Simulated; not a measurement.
# Calculated records

ZnCu (Pm-3m): the cell at rest. The structure is cubic, space group Pm-3m (No. 221). Conventional cell: a = 2.908 Å, b = 2.908 Å, c = 2.908 Å, α = 90.00°, β = 90.00°, γ = 90.00°. Zn has 8 Cu at 2.52 Å nearest. Cu has 8 Zn at 2.52 Å nearest. Farther neighbours are not listed. The calculation used DFT PBEsol, scalar-relativistic, plane waves, PAW, with cutoff 420 eV, 16×16×16 k-mesh, Methfessel-Paxton occupations, smearing width 0.15 eV in one of its runs. The space group after relaxation (within 0.01 Å) is Pm-3m, the lattice constant a is 2.908 Å and the lattice constant b is 2.908 Å. The lattice constant c is 2.908 Å and the volume per atom is 12.3 Å³. It took 3 runs, 11 s in all on 4 threads of Arm Neoverse V1, shared host (the runs of this entry). The forces vanish by symmetry and the pressure is 0.000 GPa, within the tolerances set. The cell now holds 12.30 Å³/atom. The relaxation keeps the symmetry of its start, so it says nothing on stability against lower symmetry. The runs are without spin polarisation, although the cell has an odd electron count.

```xyz
2
Lattice="2.9082 0.0000 0.0000 0.0000 2.9082 0.0000 0.0000 0.0000 2.9082" Properties=species:S:1:pos:R:3 pbc="T T T"
Zn    1.4541    1.4541    1.4541
Cu    0.0000    0.0000    0.0000
```

[Logs are printed without paths, hosts, clocks, repeated set-up lines and the standing remarks that a program may print on its own settings, such as how far it seeks lower states.]

[Hosts, paths, dates, database ids (printed as entryN), source tags and the programs' standing remarks are cut or masked in the printed files.]
